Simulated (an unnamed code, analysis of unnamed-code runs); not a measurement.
# A defect in a sheet: V_Si (site 1) in monolayer SiAs2

We look for the structure, spin, formation energy and gap states of neutral V_Si (site 1) in monolayer SiAs2. Model: a cell of 36 host atoms with 1 Si taken out.

Program: the unnamed code. Level of theory: plane-wave PAW DFT, PBEsol; supercells relaxed in a periodic cell with vacuum, the primitive cell and the final single points with the Coulomb interaction cut along the normal. Results are calculated unless marked as measured.

Report form: the programs' logs are mostly left out.

### 1. Set-up

The cell holds 35 atoms: 11 Si and 24 As. Cell: a = 10.906 Å, b = 10.161 Å, c = 39.000 Å, α = 90.0°, β = 90.0°, γ = 90.0°. It derives from SiAs2 (SiAs2 monolayer (from Pbam)), repeated 3×1×1. Vacuum lies along c. Nearest the centre at fractional (0.667, 0.503, 0.508): As21 at 2.38 Å, As35 at 2.38 Å, As23 at 2.38 Å, As17 at 2.43 Å, Si27 at 3.36 Å, Si15 at 3.36 Å, Si26 at 3.60 Å, Si14 at 3.60 Å.

As a file:

```xyz
35
Lattice="10.9058 0.0000 0.0000 0.0000 10.1610 0.0000 0.0000 0.0000 39.0000" Properties=species:S:1:pos:R:3
Si    0.0000    0.0340   19.1795
Si    3.6353    5.1145   19.8205
Si    1.8176    2.2221   20.9612
Si    1.8176    7.3026   18.0388
As    3.6353    9.2268   21.4113
As    3.6353    4.1463   17.5887
As    1.8176    0.3795   22.4615
As    1.8176    5.4600   16.5385
As    3.6353    8.6668   17.3538
As    3.6353    3.5863   21.6462
As    1.8176    1.5043   18.7085
As    1.8176    6.5848   20.2915
Si    3.6353    0.0340   19.1795
Si    5.4529    2.2221   20.9612
Si    5.4529    7.3026   18.0388
As    7.2705    9.2268   21.4113
As    7.2705    4.1463   17.5887
As    5.4529    0.3795   22.4615
As    5.4529    5.4600   16.5385
As    7.2705    8.6668   17.3538
As    7.2705    3.5863   21.6462
As    5.4529    1.5043   18.7085
As    5.4529    6.5848   20.2915
Si    7.2705    0.0340   19.1795
Si   10.9058    5.1145   19.8205
Si    9.0882    2.2221   20.9612
Si    9.0882    7.3026   18.0388
As   10.9058    9.2268   21.4113
As   10.9058    4.1463   17.5887
As    9.0882    0.3795   22.4615
As    9.0882    5.4600   16.5385
As   10.9058    8.6668   17.3538
As   10.9058    3.5863   21.6462
As    9.0882    1.5043   18.7085
As    9.0882    6.5848   20.2915
```

The cell's shortest repeat is 10.2 Å.

### 2. The perfect sheet

One layer is cut from the bulk crystal and relaxed, atoms and in-plane cell, with the Coulomb interaction cut along the normal so that the layer doesn't feel its images.

The input, cell/input.yaml:

```yaml
crystal:
  lattice:
    - [3.654942, 0.0, 0.0]
    - [0.0, 10.479762, 0.0]
    - [0.0, 0.0, 30.050833]
  atoms:
    - { symbol: Si, position: [0.0, 0.0, 0.4916717] }
    - { symbol: Si, position: [1.0, 0.5, 0.5083283] }
    - { symbol: Si, position: [0.5, 0.2174998, 0.5485838] }
    - { symbol: Si, position: [0.5, 0.7174998, 0.4514162] }
    - { symbol: As, position: [1.0, 0.9172858, 0.5673956] }
    - { symbol: As, position: [1.0, 0.4172858, 0.4326044] }
    - { symbol: As, position: [0.5, 0.0454602, 0.6006766] }
    - { symbol: As, position: [0.5, 0.5454602, 0.3993234] }
    - { symbol: As, position: [1.0, 0.8505061, 0.4318544] }
    - { symbol: As, position: [1.0, 0.3505061, 0.5681456] }
    - { symbol: As, position: [0.5, 0.1377008, 0.4749471] }
    - { symbol: As, position: [0.5, 0.6377008, 0.5250529] }
  periodic: [true, true, false]
basis:
  ecutwfc: 420
  xc_grid: 2
hamiltonian:
  xc: pbesol
kpoints:
  mp_grid: { grid: [9, 3, 1] }
scf:
  occupations: { method: fermi_dirac, width: 0.02 }
  max_iter: 100
relax:
  f_tol: 0.005
  max_steps: 60
  cell: {}
output:
  forces: true
checkpoint:
  write: "../cell.run"
  compress: false
  write_wavefunctions: false
  write_every: 100000
```

Command:

```
dft run input.yaml --threads 4 --pin off --max-ram 10362MiB --backend cpu --events-out ev --progress --plain --runs-dir out
```

It took 2.4 min on 4 threads of Intel Xeon 6975P-C (Granite Rapids), shared host; peak memory 2.8 GiB.

The in-plane vectors went from 3.655 and 10.480 Å, as in the bulk, to 3.635 and 10.161 Å; the layer is 5.92 Å thick between its outer atoms.

### 3. Does the sheet stay flat and symmetric?

The defect-free supercell is relaxed from atoms displaced by 0.08 Å at random. A buckling or a charge-density wave of the sheet itself would otherwise be counted to the defect.

The input, pristine.relax/input.yaml:

```yaml
crystal:
  lattice:
    - [10.9057829205, 0.0, 0.0]
    - [0.0, 10.1609687722, 0.0]
    - [0.0, 0.0, 18.0]
  atoms:
    - { symbol: Si, position: [0.0, 0.0033495214, 0.4821957667] }
    - { symbol: Si, position: [0.3333333333, 0.5033495214, 0.5178042333] }
    - { symbol: Si, position: [0.1666666667, 0.218693672, 0.5811802485] }
    - { symbol: Si, position: [0.1666666667, 0.718693672, 0.4188197515] }
[... 26 atom lines left out ...]
    - { symbol: As, position: [0.8333333333, 0.0373509633, 0.664526972] }
    - { symbol: As, position: [0.8333333333, 0.5373509633, 0.335473028] }
    - { symbol: As, position: [1.0, 0.8529507945, 0.3807689917] }
    - { symbol: As, position: [1.0, 0.3529507945, 0.6192310083] }
    - { symbol: As, position: [0.8333333333, 0.1480439002, 0.4560266573] }
    - { symbol: As, position: [0.8333333333, 0.6480439002, 0.5439733427] }
basis:
  ecutwfc: 420
  xc_grid: 2
hamiltonian:
  xc: pbesol
kpoints:
  mp_grid: { grid: [2, 2, 1] }
scf:
  occupations: { method: fermi_dirac, width: 0.01 }
  max_iter: 100
output:
  forces: true
relax:
  f_tol: 0.015
  max_steps: 100
  random_displacement: { amplitude: 0.08, seed: 4492 }
```

Elapsed: 95 s, on 4 threads; peak memory 8 GiB.

A first try of the k-points missed the dense mesh's energy by 59 meV an atom, so the mesh was refined. At a 2×2×1 Γ-centred mesh the symmetric supercell lies within 3 meV an atom of the primitive cell's dense mesh.

It returns to the energy of the symmetric cell, so the symmetric sheet is kept as the host.

### 4. Band edges against the vacuum level

With the interaction cut along the normal, the potential far from the sheet is the zero of energy, so band edges and defect states of different cells share one scale, as long as a cell has no dipole along the normal.

The input, host/input.yaml:

```yaml
crystal:
  lattice:
    - [3.6352609735, 0.0, 0.0]
    - [0.0, 10.1609687722, 0.0]
    - [0.0, 0.0, 39.0]
  atoms:
    - { symbol: Si, position: [0.0, 0.0033495214, 0.4917826616] }
    - { symbol: Si, position: [1.0, 0.5033495214, 0.5082173384] }
    - { symbol: Si, position: [0.5, 0.218693672, 0.537467807] }
    - { symbol: Si, position: [0.5, 0.718693672, 0.462532193] }
    - { symbol: As, position: [1.0, 0.9080638485, 0.5490084804] }
    - { symbol: As, position: [1.0, 0.4080638485, 0.4509915196] }
    - { symbol: As, position: [0.5, 0.0373509633, 0.5759355255] }
    - { symbol: As, position: [0.5, 0.5373509633, 0.4240644745] }
    - { symbol: As, position: [1.0, 0.8529507945, 0.4449703039] }
    - { symbol: As, position: [1.0, 0.3529507945, 0.5550296961] }
    - { symbol: As, position: [0.5, 0.1480439002, 0.4797046111] }
    - { symbol: As, position: [0.5, 0.6480439002, 0.5202953889] }
  periodic: [true, true, false]
basis:
  ecutwfc: 420
  xc_grid: 2
hamiltonian:
  xc: pbesol
kpoints:
  mp_grid: { grid: [6, 2, 1] }
  band_path: { path: [VBM, CBM], npoints: 1 }
scf:
  occupations: { method: fixed }
  max_iter: 100
output:
  forces: true
  eigenvalues: true
  write_potential: true
  volumetric_format: npy
```

Elapsed: 2.3 min, on 4 threads; peak memory 3.3 GiB; 9.1 min of CPU time.

The band edges were searched for over the zone, on the density of this mesh. The valence top lies 5.13 eV and the conduction bottom 3.89 eV below the vacuum level: a gap of 1.24 eV.

### 5. Relaxing the neutral defect

Atoms start from random displacements, so no symmetry is imposed. The relaxation runs in a plain periodic cell, 20 Å high against 39 Å with the cut-off, with 14 Å between the perfect sheet and its image; that is cheaper, but a defect with a dipole feels the field of its images there. Several total moments are run in turn (0 without spin polarisation, the others held), because an open shell can settle in more than one spin state.

The input, q0.relax/input.yaml:

```yaml
crystal:
  lattice:
    - [10.90578292, 0.0, 0.0]
    - [0.0, 10.16096877, 0.0]
    - [0.0, 0.0, 20.0]
  atoms:
    - { symbol: Si, position: [0.0, 0.00334952, 0.48397619] }
    - { symbol: Si, position: [0.33333333, 0.50334952, 0.51602381] }
    - { symbol: Si, position: [0.16666667, 0.21869367, 0.57306222] }
    - { symbol: Si, position: [0.16666667, 0.71869367, 0.42693778] }
    - { symbol: As, position: [0.33333333, 0.90806385, 0.59556654] }
    - { symbol: As, position: [0.33333333, 0.40806385, 0.40443346] }
    - { symbol: As, position: [0.16666667, 0.03735096, 0.64807427] }
    - { symbol: As, position: [0.16666667, 0.53735096, 0.35192573] }
[... 23 atom lines left out ...]
    - { symbol: As, position: [1.0, 0.85295079, 0.39269209] }
    - { symbol: As, position: [1.0, 0.35295079, 0.60730791] }
    - { symbol: As, position: [0.83333333, 0.1480439, 0.46042399] }
    - { symbol: As, position: [0.83333333, 0.6480439, 0.53957601] }
basis:
  ecutwfc: 420
  xc_grid: 2
hamiltonian:
  xc: pbesol
kpoints:
  mp_grid: { grid: [2, 2, 1] }
scf:
  occupations: { method: fixed }
  max_iter: 100
output:
  forces: true
relax:
  f_tol: 0.02
  max_steps: 80
  random_displacement: { amplitude: 0.05, seed: 4442 }
```

The job ended after 6.4 min (4 threads; peak memory 8.7 GiB; 24 min of CPU time).

In the next tables energies count from the displaced start, and moves from the positions in the input.

The steps of the relaxation:

```tsv
step	energy less that of the first step (eV)	largest force component (eV/Å)
1	0.0000	1.1092
2	-0.6746	0.5260
3	-0.9019	0.4399
4	-1.1226	0.4054
5	-1.4117	0.4823
6	-1.6246	0.5214
7	-1.7130	0.2912
8	-1.7394	0.1422
9	-1.7351	0.2871
10	-1.7663	0.0733
11	-1.7775	0.0887
12	-1.7826	0.1109
13	-1.7665	0.2430
14	-1.7967	0.0262
15	-1.7973	0.0404
16	-1.7982	0.0153
```

Relaxation steps 9, 13 were tried and not accepted.

The atoms that moved most (Å, from the sites as typed, ahead of the random displacement, the mean shift of all atoms taken out):

```tsv
atom	dx	dy	dz	length
As17	0.364	0.329	0.827	0.961
As35	-0.469	-0.397	-0.279	0.675
As19	0.269	-0.063	0.514	0.584
As23	-0.234	0.290	0.331	0.498
As6	0.075	0.067	0.354	0.368
As5	0.155	-0.039	-0.307	0.346
Si2	-0.135	0.158	0.262	0.335
As7	-0.002	-0.231	-0.155	0.278
```

Final coordinates:

```xyz
35
Lattice="10.9058 0.0000 0.0000 0.0000 10.1610 0.0000 0.0000 0.0000 20.0000" Properties=species:S:1:pos:R:3
Si   -0.0104    0.0548    9.5263
Si    3.4954    5.2784   10.5785
Si    1.8286    2.1506   11.4192
Si    1.7836    7.3094    8.5604
As    3.7857    9.1944   11.6003
As    3.7062    4.2197    8.4385
As    1.8108    0.1553   12.8019
As    1.9690    5.4382    7.1267
As    3.6442    8.5674    7.7741
As    3.6134    3.5152   12.2116
As    1.8293    1.5259    9.1289
As    1.5581    6.6636   10.8506
Si    3.6911    0.0863    9.4247
Si    5.4875    2.2833   11.3786
Si    5.4382    7.3784    8.7755
As    7.3245    9.2874   11.7911
As    7.6296    4.4815    8.9111
As    5.4682    0.3647   12.8267
As    5.7171    5.4031    7.5487
As    7.2295    8.6259    7.8362
As    7.2429    3.6375   12.0676
As    5.5070    1.5696    9.0984
As    5.2148    6.8810   11.1179
Si    7.3246    0.0882    9.5709
Si   10.7547    5.0791   10.2883
Si    9.0186    2.2790   11.3796
Si    9.0931    7.2350    8.3976
As   10.8198    9.2098   11.7216
As   10.9921    4.1384    8.0625
As    9.0993    0.4396   12.8704
As    9.0881    5.3191    6.9833
As   10.8983    8.6384    7.7478
As   10.8993    3.5273   12.1046
As    9.1186    1.5711    9.1028
As    8.6148    6.1937   10.5088
```

Neighbours of the ideal centre at the end:

```tsv
atom	distance (Å)
As17	1.586
As35	1.734
As21	2.288
As23	2.825
As19	3.191
Si15	3.297
Si27	3.393
Si25	3.485
Si26	3.495
Si14	3.509
```

Among the atoms that came to bonding distance: As35–As17 2.54 Å (from 4.07).

All neutral relaxations:

```tsv
moment (μB)	filling	outcome	structures computed	largest displacement from the input (Å)	added thickness (Å)	time
0	fixed	converged	16	0.96	-0.04	6.4 min
2	smeared	timeout	10	-	-	13 min
```

With the common shift of the atoms taken out, the largest displacement is 0.96 Å, and the sheet with its defect is -0.04 Å thicker than the perfect one.

### 6. Energies and states on the vacuum scale

Single points with the cut-off give energies without the images along the normal, and levels against the vacuum; the images in the plane remain.

The cell differs from the one that the last finished run ended in (c 20.000 → 39.000 Å).

The input, q0.point.pbesol/input.yaml:

```yaml
crystal:
  lattice:
    - [10.90578292, 0.0, 0.0]
    - [0.0, 10.16096877, 0.0]
    - [0.0, 0.0, 39.0]
  atoms:
    - { symbol: Si, position: [-0.00095206, 0.00539686, 0.48785427] }
    - { symbol: Si, position: [0.32051304, 0.51947556, 0.51483368] }
[... 12 atom lines left out ...]
    - { symbol: Si, position: [0.49865237, 0.72615549, 0.46860268] }
[... 1 atom line left out ...]
    - { symbol: As, position: [0.69959296, 0.44104838, 0.47207994] }
[... 1 atom line left out ...]
    - { symbol: As, position: [0.52422191, 0.53175135, 0.43714612] }
[... 1 atom line left out ...]
    - { symbol: As, position: [0.66413087, 0.35798739, 0.55301623] }
[... 1 atom line left out ...]
    - { symbol: As, position: [0.4781674, 0.6771967, 0.52866463] }
[... 11 atom lines left out ...]
    - { symbol: As, position: [0.78992789, 0.60956171, 0.51304549] }
  periodic: [true, true, false]
basis:
  ecutwfc: 420
  xc_grid: 2
hamiltonian:
  xc: pbesol
kpoints:
  mp_grid: { grid: [2, 2, 1] }
scf:
  occupations: { method: fixed }
  max_iter: 100
output:
  forces: true
  eigenvalues: true
  eigenstates: { localisation: true }
  populations: true
  band_densities: [{ bands: [v1, v1] }, { bands: [c1, c1] }]
  dos: { e_range: [-4, 4], de: 0.05, method: smearing }
  write_density: true
  write_potential: true
  volumetric_format: npy
checkpoint:
  write: "../q0.point.pbesol.run"
  compress: false
  write_wavefunctions: false
  write_every: 100000
```

Wall time 2.3 min (4 threads); peak memory 6.8 GiB; 8.5 min of CPU time.

With the cut-off the largest force on the relaxed structure is 0.015 eV/Å, so the structure stays at rest.

States next to the filling edge at the first k-point, on the run's own zero (eigenstates.tsv). The participation number counts the atoms that a state is spread over, of 35; bands count from 0.

```tsv
spin	band	energy (eV)	occupation	participation	largest share on	share
both	196	-6.046	2.00	20.8	As35	0.11
both	197	-5.962	2.00	24.2	As20	0.11
both	198	-5.888	2.00	20.7	As10	0.09
both	199	-5.741	2.00	24.0	As33	0.08
both	200	-5.393	2.00	21.4	As23	0.13
both	201	-5.038	2.00	4.8	As21	0.44
both	202	-4.692	0.00	13.4	As23	0.19
both	203	-3.962	0.00	23.1	As7	0.09
both	204	-3.777	0.00	23.8	As18	0.09
both	205	-3.678	0.00	18.6	As19	0.13
both	206	-3.504	0.00	28.7	As30	0.07
```

Under PBEsol at the first k-point of a 2×2×1 Γ-centred mesh, the highest filled state is spread over 5 of 35 atoms, and the lowest empty one, 0.35 eV above it, is spread over 13 of 35 atoms.

Valence electrons by atom (Löwdin), nearest atoms first, with the excess over far atoms of the same element, which can also hold differences between inequivalent host sites (the log counts sites from 0):

```tsv
atom	distance from the centre (Å)	electrons	excess
As17	1.59	14.910	-0.108
As35	1.73	15.051	0.033
As21	2.29	15.237	0.219
As23	2.83	15.044	0.025
As19	3.19	14.994	-0.024
Si15	3.30	3.725	-0.023
Si27	3.39	3.730	-0.018
Si25	3.48	3.759	0.011
```

Smooth density of the highest filled band in the ca plane at fractional y = 0.503, through the centre, with atoms of Si and As within 0.45 Å of it.

Values in units of 1e-2 Å⁻³, 13 rows by 16 columns, each cell a mean:
```
0.0 0.0 0.0 0.2 0.5 0.2 0.2 0.2 0.1 0.1 0.0 0.0 0.0 0.0 0.0 0.0
0.0 0.0 0.0 0.3 0.7 0.3 0.1 0.1 0.1 0.0 0.0 0.0 0.0 0.0 0.0 0.0
0.0 0.0 0.0 0.1 0.6 1.5 0.2 0.6 0.3 0.1 0.0 0.0 0.0 0.0 0.0 0.0
0.0 0.0 0.0 0.0 0.7 0.9 0.6 0.9 0.4 0.8 0.1 0.0 0.0 0.0 0.0 0.0
0.0 0.0 0.0 0.0 0.1 0.2 0.3 0.2 0.7 1.4 0.1 0.0 0.0 0.0 0.0 0.0
0.0 0.0 0.0 0.0 0.2 0.3 0.2 0.1 0.6 0.7 0.1 0.0 0.0 0.0 0.0 0.0
0.0 0.0 0.0 0.0 0.3 0.2 0.2 0.1 0.3 0.2 0.0 0.0 0.0 0.0 0.0 0.0
0.0 0.0 0.0 0.0 0.1 0.2 0.3 0.1 0.1 0.1 0.0 0.0 0.0 0.0 0.0 0.0
0.0 0.0 0.0 0.0 0.0 0.2 0.4 0.3 0.1 0.0 0.0 0.0 0.0 0.0 0.0 0.0
0.0 0.0 0.0 0.0 0.1 0.2 0.2 0.1 0.2 0.1 0.0 0.0 0.0 0.0 0.0 0.0
0.0 0.0 0.0 0.0 0.2 0.3 0.1 0.1 0.2 0.1 0.0 0.0 0.0 0.0 0.0 0.0
0.0 0.0 0.0 0.0 0.1 0.2 0.1 0.2 0.2 0.0 0.0 0.0 0.0 0.0 0.0 0.0
0.0 0.0 0.0 0.0 0.1 0.2 0.3 0.4 0.1 0.1 0.0 0.0 0.0 0.0 0.0 0.0
```
Columns run along c (16.0 Å, from fractional 0.30 to 0.71 of the cell), rows up along a (10.9 Å). Atoms in or near the plane, at fractional coordinates: Si at (0.51, 0.32), As at (0.43, 0.18), As at (0.44, 0.52), Si at (0.51, 0.99), As at (0.42, 0.83).

Smooth density of the lowest empty band in the ca plane at fractional y = 0.503, through the centre, with atoms of Si and As within 0.45 Å of it.

Values in units of 1e-3 Å⁻³, 13 rows by 16 columns, each cell a mean:
```
0.0 0.0 0.0 0.1 0.7 1.8 1.1 3.7 6.3 3.8 0.9 0.1 0.0 0.0 0.0 0.0
0.0 0.0 0.0 0.2 0.8 2.2 0.6 5.0 3.8 0.9 0.4 0.1 0.0 0.0 0.0 0.0
0.0 0.0 0.0 0.3 0.8 1.8 0.8 2.7 2.2 1.8 0.5 0.0 0.0 0.0 0.0 0.0
0.0 0.0 0.0 0.3 0.9 1.1 1.9 1.7 2.4 5.0 1.5 0.1 0.0 0.0 0.0 0.0
0.0 0.0 0.1 0.4 0.7 1.0 2.3 0.4 1.8 4.9 1.6 0.1 0.0 0.0 0.0 0.0
0.0 0.0 0.1 1.2 5.5 2.2 2.5 1.6 5.7 3.9 0.9 0.1 0.0 0.0 0.0 0.0
0.0 0.0 0.1 1.5 7.8 2.3 2.7 2.4 9.8 4.8 0.6 0.1 0.0 0.0 0.0 0.0
0.0 0.0 0.1 0.6 2.0 1.5 4.1 1.7 7.0 1.6 0.1 0.0 0.0 0.0 0.0 0.0
0.0 0.0 0.0 0.3 0.4 1.7 6.3 1.5 1.5 0.9 0.3 0.0 0.0 0.0 0.0 0.0
0.0 0.0 0.0 0.3 0.7 1.0 1.7 2.4 4.3 0.8 0.3 0.0 0.0 0.0 0.0 0.0
0.0 0.0 0.0 0.2 0.4 0.5 0.2 2.2 3.8 0.5 0.1 0.0 0.0 0.0 0.0 0.0
0.0 0.0 0.0 0.0 0.2 0.5 0.8 2.2 2.5 0.4 0.1 0.0 0.0 0.0 0.0 0.0
0.0 0.0 0.0 0.0 0.1 1.0 2.3 1.7 2.9 2.2 0.5 0.1 0.0 0.0 0.0 0.0
```
Columns run along c (16.0 Å, from fractional 0.30 to 0.71 of the cell), rows up along a (10.9 Å). Atoms in or near the plane, at fractional coordinates: Si at (0.51, 0.32), As at (0.43, 0.18), As at (0.44, 0.52), Si at (0.51, 0.99), As at (0.42, 0.83).

Electrostatic potential energy in the ca plane at fractional y = 0.503, through the centre, with atoms of Si and As within 0.45 Å of it. With pseudopotentials it is smooth inside the atoms' cores, unlike the true potential.

Values in eV, 13 rows by 16 columns, each cell a mean:
```
  0   0   0  -1  -6  -9  -6 -19 -21  -5  -1   0   0   0   0   0
  0   0   0  -4 -14 -14  -3  -6  -8  -2   0   0   0   0   0   0
  0   0   0  -5 -12 -14  -7  -7  -8  -2   0   0   0   0   0   0
  0   0   0  -1  -6  -8 -21 -13  -5  -2  -1   0   0   0   0   0
  0   0   0   0  -2  -7 -17  -9  -1  -1  -1   0   0   0   0   0
  0   0   0   0 -11 -15  -8  -2  -1  -1   0   0   0   0   0   0
  0   0   0  -1 -12 -13  -8  -1  -2  -1   0   0   0   0   0   0
  0   0   0   0  -4 -10  -7  -6 -12  -4  -1   0   0   0   0   0
  0   0   0   0  -2  -9 -15 -15 -23 -10  -2   0   0   0   0   0
  0   0   0  -1 -12 -13  -6 -10 -19  -6  -1   0   0   0   0   0
  0   0   0  -3 -12 -14  -3  -2  -4  -2  -1   0   0   0   0   0
  0   0   0  -2 -13 -13  -3  -4  -6  -2  -1   0   0   0   0   0
  0   0   0  -1  -3 -11  -8 -18 -20  -4  -1   0   0   0   0   0
```
Columns run along c (16.0 Å, from fractional 0.30 to 0.71 of the cell; values clipped at the 3rd and 97th percentile), rows up along a (10.9 Å). Atoms in or near the plane, at fractional coordinates: Si at (0.51, 0.32), As at (0.43, 0.18), As at (0.44, 0.52), Si at (0.51, 0.99), As at (0.42, 0.83).

Formation energy from total energies, with Si (diamond) as references:

```tsv
total moment (μB)	formation energy (eV)
0	2.23
```

At the limits that the elements set: 2.13 eV (As-rich) and 2.23 eV (Si-rich); other compounds of these elements are not counted.

### 7. Results

- valence top of the perfect sheet below vacuum: 5.13 eV
- gap of the perfect sheet (PBEsol): 1.24 eV
- largest displacement, common shift taken out: 0.96 Å
- atoms nearest to the centre: As 1.59, As 1.73, As 2.29, As 2.83, As 3.19, Si 3.30 Å
- formation energy, elements as references (PBEsol): 2.23 eV
- moment of the lowest state among those obtained: 0 μB

**Reading.** Under PBEsol the neutral defect costs 2.23 eV against the perfect sheet and the elements' reference phases, without spin polarisation, the only state obtained. No energy on this scale was obtained at 2 μB, so a lower state may exist and the spin state is open. Not obtained: relaxation, charge 0 at 2 μB (time limit). Limits: the images lie 10.2 Å apart in the plane; semilocal functionals make the gap too small and spread bound carriers; Kohn–Sham levels are not transition levels, and excitons, strong in sheets, are left out; a free-standing sheet, no substrate.

[Logs are printed without paths, hosts, clocks, repeated set-up lines and the standing remarks that a program may print on its own settings, such as how far it seeks lower states.]

[Hosts, paths, dates, database ids (printed as entryN), source tags and the programs' standing remarks are cut or masked in the printed files.]

[Maps of the electrostatic potential energy from the unnamed code leave out the sawtooth potential of an applied field or a dipole correction, so their vacuum need not be flat.]
